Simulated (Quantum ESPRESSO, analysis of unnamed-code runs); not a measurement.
**A hop of Ag in AlH3 (Fd-3m), charge 0 (Quantum ESPRESSO)**

The cell holds 65 atoms: 16 Al, 48 H and 1 Ag. Cell: a = 9.027 Å, b = 9.027 Å, c = 9.027 Å, α = 90.0°, β = 90.0°, γ = 90.0°. It derives from AlH3 (space group Fd-3m). Nearest the centre at fractional (0.160, 0.160, 0.090): H41 at 1.81 Å, Ag65 at 1.87 Å, H25 at 2.10 Å, H33 at 2.10 Å, H59 at 2.56 Å, H50 at 2.56 Å, Al5 at 2.79 Å, Al1 at 2.80 Å.

```yaml
method: Quantum ESPRESSO plane-wave DFT, PBEsol, GBRV 1.5 PBEsol potentials; relaxation of all atoms of a defect supercell (and 1 further level or step)
program: Quantum ESPRESSO 7.5
settings_of_one_run: twin task dn-82284949b881b946, cutoff 544.228 eV, 62 bands, valence H: 1.0, Al: 3.0, Ag: 19.0 e, potential kinds H: us, Al: us, Ag: us, k points zone centre
cost: 3 runs, 11 min in all on 8 MPI ranks of Arm Neoverse V2, shared host (the runs of this entry)
notes: The program’s warnings: negative rho and the system is metallic, specify occupations. Keep in mind: sampling at the zone centre alone can move energies of charged and open-shell states by tenths of an eV or more in cells of this size; PBEsol makes the gap too small and tends to spread out bound carriers; spin–orbit coupling, which can matter with heavy atoms, is left out.
end_less_start: -0.05 eV
hop_length: 3.70 Å
band_iterations_as_the_log_counts_them: 10
```

No image lies above both ends, but image 2 lies 0.30 eV below the lower one: there is a well between them, so the ends are at best shallow places at this charge, and the atom must climb 0.35 eV out of the well to reach the higher end. An image lies below both ends: the band found a lower structure than either end point, so the ends aren't the ground state.

[Logs are printed without paths, hosts, clocks, repeated set-up lines and the standing remarks that a program may print on its own settings, such as how far it seeks lower states.]

[Hosts, paths, dates, database ids (printed as entryN), source tags and the programs' standing remarks are cut or masked in the printed files.]
